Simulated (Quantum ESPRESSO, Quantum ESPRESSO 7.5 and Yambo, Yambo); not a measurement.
# Quasiparticle gap of Sb (buckled honeycomb monolayer) in Yambo

Aim: the G0W0 gap of Sb (buckled honeycomb monolayer) on PBE with spin-orbit coupling, step by step.

Program: Quantum ESPRESSO 7.5 and Yambo 5.3.0. Level of theory: PBE and many-body steps on it, plane waves. Results are calculated unless marked as measured.

**What was measured.**

- Gap 2.21 eV: optical gap from PL emission peak; photoluminescence, 355 nm excitation; monolayer (antimonene on antimony oxide after hydrogen reduction) (“Ultrathin high-κ antimony oxide single crystals”, 2020, pmc:7237679).

This is a report of a sequence of runs, with most program output left out.

## Step 1: The structure

The cell holds 2 atoms: 2 Sb. Its edges and angles: a = 4.027 Å, b = 4.027 Å, c = 14.000 Å, α = 90.0°, β = 90.0°, γ = 120.0°. It derives from  ([{'formula': 'Sb', 'spacegroup': 166, 'source': 'prototype of the bulk crystal'}]). Vacuum lies along c.

The start is a generated structure, not a measured one. Spin-orbit coupling is left out unless a step names it.

## Step 2: Relaxation

This step: Quantum ESPRESSO 7.5; DFT, PBE, plane waves, norm-conserving pseudopotentials.

A relaxation at this level of theory: leftover forces would pass straight into the levels.

File pw.in:

```
&control
  calculation = 'vc-relax'
  prefix = 'x'
  outdir = 'o'
  pseudo_dir = 'pseudo'
  forc_conv_thr = 4e-4
  nstep = 60
/
&system
  ibrav = 0
  nat = 2
  ntyp = 1
  ecutwfc = 92.0
  nbnd = 20
  force_symmorphic = .true.
  occupations = 'smearing'
  smearing = 'fd'
  degauss = 0.002
/
&electrons
  conv_thr = 1e-9
  electron_maxstep = 80
  mixing_beta = 0.5
/
&ions
/
&cell
  press_conv_thr = 0.3
  cell_dofree = '2Dxy'
/
ATOMIC_SPECIES
  Sb 121.76 Sb.upf
CELL_PARAMETERS angstrom
  4.0273721000 -0.0000000000 0.0000000000
  -2.0136860500 3.4878065491 0.0000000000
  0.0000000000 0.0000000000 14.0000000000
ATOMIC_POSITIONS crystal
  Sb 0.3333333333 0.6666666667 0.4454420036
  Sb 0.6666666667 0.3333333333 0.5545579964
K_POINTS automatic
  6 6 1 0 0 0
```

Started as:

```
> OMP_NUM_THREADS=1 mpirun -n 8 pw.x -nk 8 -in pw.in > pw.out
```

It took 2.1 min on 8 MPI ranks of Arm Neoverse V1, shared host; peak memory 1.4 GiB.

The steps of the relaxation:

```
step  energy less that of the first step (eV)  largest force (eV/Å)  volume (Å³)
   1                                   0.0000                1.4286       196.65
   2                                  -0.0755                0.7653       197.85
   3                                  -0.1118                0.0750       199.52
   4                                  -0.1144                0.0660       200.26
   5                                  -0.1164                0.1327       201.17
   6                                  -0.1185                0.1586       202.18
   7                                  -0.1215                0.1573       203.70
   8                                  -0.1247                0.1114       205.99
   9                                  -0.1257                0.0397       207.55
  10                                  -0.1258                0.0140       207.56
  11                                  -0.1258                0.0002       207.42
  12                                  -0.1258                0.0001       207.42
```

```
cell as run  before  after  change
      a (Å)   4.027  4.136  +2.7 %
      b (Å)   4.027  4.136  +2.7 %
```

The atoms that moved most (Å, along periodic axes as changes of fractional coordinates times the final cell, across vacuum about the mean position):

```
atom     dx     dy      dz  length
 Sb1  0.000  0.000  -0.051   0.051
 Sb2  0.000  0.000   0.051   0.051
```

Final coordinates:

```
CELL_PARAMETERS angstrom
4.13618 0.00000 0.00000
-2.06809 3.58204 0.00000
0.00000 0.00000 14.00000
ATOMIC_POSITIONS crystal
Sb 0.33333 0.66667 0.44177
Sb 0.66667 0.33333 0.55823
```

## Step 3: Ground state

The ground-state density comes first.

This step: DFT, PBE with spin-orbit coupling, plane waves, norm-conserving pseudopotentials.

File pw.in:

```
&control
  calculation = 'scf'
  prefix = 'x'
  outdir = 'o'
  pseudo_dir = 'pseudo'
  tprnfor = .true.
  tstress = .true.
/
&system
  ibrav = 0
  nat = 2
  ntyp = 1
  ecutwfc = 88.0
  nbnd = 56
  force_symmorphic = .true.
  noncolin = .true.
  lspinorb = .true.
/
&electrons
  conv_thr = 1e-10
  electron_maxstep = 80
  mixing_beta = 0.5
/
ATOMIC_SPECIES
  Sb 121.76 Sb.upf
CELL_PARAMETERS angstrom
  4.1361780447 -0.0000000002 0.0000000000
  -2.0680890222 3.5820352614 0.0000000000
  0.0000000000 0.0000000000 14.0000000000
ATOMIC_POSITIONS crystal
  Sb 0.3333333333 0.6666666667 0.4417690703
  Sb 0.6666666667 0.3333333333 0.5582309297
K_POINTS automatic
  9 9 1 0 0 0
```

Elapsed: 1.7 min, on 8 MPI ranks; peak memory 3.3 GiB; 13 min of CPU time.

This step gave:

```
total energy               : -13764.8847 eV
gap                        : 1.069 eV
k of the valence top       : 0, 0, 0
k of the conduction bottom : 0, 0.3333, 0
least direct gap           : 1.239 eV
pressure                   : -0.633 GPa
```

The gap is indirect, with the least direct gap 0.17 eV higher.

With these pseudopotential files and this cutoff the stress is not reliable, so the pressure is no result.

## Step 4: Bands along the symmetry lines

Levels along a band path, at the cheap level, show where the edges lie and whether the meshes to come will hold them.

File pw.in:

```
&control
  calculation = 'bands'
  prefix = 'x'
  outdir = 'o'
  pseudo_dir = 'pseudo'
/
&system
  ibrav = 0
  nat = 2
  ntyp = 1
  ecutwfc = 88.0
  nbnd = 58
  force_symmorphic = .true.
  noncolin = .true.
  lspinorb = .true.
/
&electrons
  conv_thr = 1e-9
  electron_maxstep = 80
  diago_full_acc = .true.
  diago_thr_init = 5e-6
/
ATOMIC_SPECIES
  Sb 121.76 Sb.upf
CELL_PARAMETERS angstrom
  4.1361780447 -0.0000000002 0.0000000000
  -2.0680890222 3.5820352614 0.0000000000
  0.0000000000 0.0000000000 14.0000000000
ATOMIC_POSITIONS crystal
  Sb 0.3333333333 0.6666666667 0.4417690703
  Sb 0.6666666667 0.3333333333 0.5582309297
K_POINTS crystal
  25
  0.00000000 0.00000000 0.00000000 1
  0.06250000 0.00000000 0.00000000 1
  0.12500000 0.00000000 0.00000000 1
  0.18750000 0.00000000 0.00000000 1
  0.25000000 0.00000000 0.00000000 1
  0.31250000 0.00000000 0.00000000 1
  0.37500000 0.00000000 0.00000000 1
  0.43750000 0.00000000 0.00000000 1
  0.50000000 0.00000000 0.00000000 1
  0.47916667 0.04166667 0.00000000 1
  0.45833333 0.08333333 0.00000000 1
  0.43750000 0.12500000 0.00000000 1
  0.41666666 0.16666666 0.00000000 1
  0.39583333 0.20833333 0.00000000 1
  0.37500000 0.25000000 0.00000000 1
  0.35416666 0.29166666 0.00000000 1
  0.33333333 0.33333333 0.00000000 1
  0.29166666 0.29166666 0.00000000 1
  0.25000000 0.25000000 0.00000000 1
  0.20833333 0.20833333 0.00000000 1
  0.16666666 0.16666666 0.00000000 1
  0.12500000 0.12500000 0.00000000 1
  0.08333333 0.08333333 0.00000000 1
  0.04166667 0.04166667 0.00000000 1
  0.00000000 0.00000000 0.00000000 1
```

Elapsed: 1.9 min, on 8 MPI ranks; peak memory 2.5 GiB; 7.3 min of CPU time.

Numbers from this step:

```yaml
gap: 1.051 eV
k_of_the_valence_top: 0, 0, 0
k_of_the_conduction_bottom: 0.3125, 0, 0
least_direct_gap: 1.239 eV
```

The gap is 1.051 eV, −0.017 eV from the run before at this level.

The electronic bands at the labelled points (eV, zero at the top of the highest filled band):

```
  point  band 43  band 44  band 45  band 46  band 47  band 48  band 49  band 50
      Γ    -0.33    -0.33     0.00     0.00     1.24     1.24     2.31     2.31
halfway    -1.28    -1.28    -0.68    -0.68     1.13     1.13     3.11     3.11
      M    -1.97    -1.97    -1.51    -1.51     1.39     1.39     2.27     2.27
halfway    -2.34    -2.34    -1.65    -1.65     1.83     1.83     2.68     2.68
      K    -2.10    -2.10    -1.92    -1.92     1.32     1.32     3.28     3.28
halfway    -2.09    -2.09    -0.73    -0.73     1.94     1.94     2.49     2.49
      Γ    -0.33    -0.33     0.00     0.00     1.24     1.24     2.31     2.31
```

## Step 5: Empty states on the mesh, 6×6×1 mesh, 130 bands

The sums over transitions need many empty states on a uniform mesh; this step solves for them.

File pw.in:

```
&control
  calculation = 'nscf'
  prefix = 'x'
  outdir = 'o'
  pseudo_dir = 'pseudo'
/
&system
  ibrav = 0
  nat = 2
  ntyp = 1
  ecutwfc = 88.0
  nbnd = 130
  force_symmorphic = .true.
  noncolin = .true.
  lspinorb = .true.
/
&electrons
  conv_thr = 1e-9
  electron_maxstep = 80
  diago_full_acc = .true.
  diago_thr_init = 5e-6
/
ATOMIC_SPECIES
  Sb 121.76 Sb.upf
CELL_PARAMETERS angstrom
  4.1361780447 -0.0000000002 0.0000000000
  -2.0680890222 3.5820352614 0.0000000000
  0.0000000000 0.0000000000 14.0000000000
ATOMIC_POSITIONS crystal
  Sb 0.3333333333 0.6666666667 0.4417690703
  Sb 0.6666666667 0.3333333333 0.5582309297
K_POINTS automatic
  6 6 1 0 0 0
```

Started as:

```
> OMP_NUM_THREADS=1 mpirun -n 8 pw.x -nk 4 -in pw.in > pw.out
```

Run time: 2.4 min. Hardware: 8 MPI ranks; peak memory 2.3 GiB; 11 min of CPU time.

This step gave:

```yaml
gap: 1.069 eV
k_of_the_valence_top: 0, 0, 0
k_of_the_conduction_bottom: 0, 0.3333, 0
least_direct_gap: 1.239 eV
k_points_computed: 7
lowest_point_of_the_top_converged_band_above_the_valence_top: 19.10 eV
```

On this mesh the gap is 1.069 eV.

## Step 6: Conversion and set-up

This step: Yambo 5.3.0; conversion and set-up on PBE with spin-orbit coupling, plane waves, norm-conserving pseudopotentials.

The states are converted to the many-body program's format and the q mesh is built.

Started as:

```
> (cd o/x.save; p2y > p2y.log; mv SAVE ../..); yambo > setup.log
```

## Step 7: Screening and self-energy, 6×6×1 mesh, 130 bands, screening to 68 eV

Now the one-shot GW correction: screening in the RPA, then the self-energy of the levels asked for.

This step: G0W0 on PBE with spin-orbit coupling, plane waves, norm-conserving pseudopotentials.

File gw1.in:

```
HF_and_locXC
gw0
dyson
ppa
em1d
rim_cut
rim_w
RandQpts= 3000000
RandGvec= 100 RL
CUTGeo= "slab z"
RandGvecW= 9 RL
EXXRLvcs= 88 Ry
VXCRLvcs= 352 Ry
Chimod= "HARTREE"
% BndsRnXp
 1 | 130 |
%
NGsBlkXp= 5 Ry
% LongDrXp
 1 | 1 | 0 |
%
% GbndRnge
 1 | 130 |
%
DysSolver= "n"
ExtendOut
PPAPntXp= 27.21138 eV
% QPkrange
 1 | 1 | 43 | 50 |
 3 | 3 | 43 | 50 |
%
```

Started as:

```
> OMP_NUM_THREADS=4 mpirun -n 2 yambo -F gw1.in -J gw1 -C gw1 > gw1.log
```

Numbers from this step:

| Item | Value |
| --- | --- |
| G0W0 gap on the points computed | 1.738 eV |
| starting gap on the mesh | 1.069 eV |
| k of the valence top | 0, 0, 0 |
| k of the conduction bottom | 0, 0.3333, 0 |
| least direct G0W0 gap on the computed points | 2.202 eV |
| Z at the valence top | 0.7258 |
| Z at the conduction bottom | 0.7276 |

The gap on the mesh goes from 1.07 eV to 1.74 eV, a correction of +0.67 eV.

Limits: finite bands, cutoff and mesh. v1 is the top filled band, c1 the lowest empty one. Levels before and after the correction, in eV, zero at the valence-band top of each column:

```
           conduction bottom  valence top
Kohn-Sham               1.07         0.00
     G0W0               1.74         0.00
```

```
                       level  energy (eV)
Kohn-Sham               Γ v3       -0.327
Kohn-Sham            Γ v2-v1        0.000
Kohn-Sham            Γ c1-c2        1.239
Kohn-Sham               Γ c3        2.315
Kohn-Sham     (0 0.333 0) v3       -1.605
Kohn-Sham  (0 0.333 0) v2-v1       -0.981
Kohn-Sham  (0 0.333 0) c1-c2        1.069
Kohn-Sham     (0 0.333 0) c3        2.838
     G0W0               Γ v3       -0.478
     G0W0            Γ v2-v1        0.000
     G0W0            Γ c1-c2        2.202
     G0W0               Γ c3        3.309
     G0W0     (0 0.333 0) v3       -1.776
     G0W0  (0 0.333 0) v2-v1       -1.224
     G0W0  (0 0.333 0) c1-c2        1.738
     G0W0     (0 0.333 0) c3        3.608
```

## Step 8: Where the time went

Times are wall times on the hardware named with each run. The host was busy with other work, so they are no guide to cost.

```
                          step     time  memory (GiB)
                    relaxation  2.1 min           1.4
                  ground state  1.7 min           3.3
bands along the symmetry lines  1.9 min           2.5
      empty states on the mesh  2.4 min           2.3
```

## Step 9: Summary of results

```json
{
 "PBE gap": "1.05 eV, indirect",
 "G0W0 gap on the mesh": "1.74 eV",
 "GW settings": "6×6×1 mesh, 130 bands, screening to 68 eV, Godby-Needs plasmon pole",
 "known limits": "not at the basis limit"
}
```

What this shows: G0W0 moves the gap on the mesh from 1.07 eV to 1.74 eV (+0.67 eV), with Z of 0.73 and 0.73 at the edges. Only 2 of the mesh's irreducible points were corrected, so a valley elsewhere could overtake. The dearest step here is «screening and self-energy». Against experiment, by G0W0@PBE: the direct gap of 2.20 eV lies −0.01 eV from the measured 2.21 eV (exciton, 2020). An exciton line or allowed optical edge lies below the quasiparticle gap by the binding energy; a forbidden edge can push the onset above it. The computed sheet is free-standing; a substrate or cover screens it further and lowers both gap and binding, while the exciton line moves little. The calculation has static nuclei and no excitons; a measured gap holds zero-point and thermal motion, which mostly lowers it. Bands and cutoff are finite, so the gap is not at the basis limit. The miss can reach some tenths of an eV and take either sign; the mesh is an error of its own. In the G0W0 run levels were corrected at 2 k points alone, so a gap called «on the mesh» is the least over those, and an edge elsewhere would be missed.

[Paths, hosts, dates, memory and timing lines, banners, echoed tables and standing remarks are left out of the program output.]

[Logs are printed without paths, hosts, clocks, repeated set-up lines and the standing remarks that a program may print on its own settings, such as how far it seeks lower states.]

[Runs of the session that timed out or met a known fault of the program may be left out.]

[Hosts, paths, dates, database ids (printed as entryN), source tags and the programs' standing remarks are cut or masked in the printed files.]
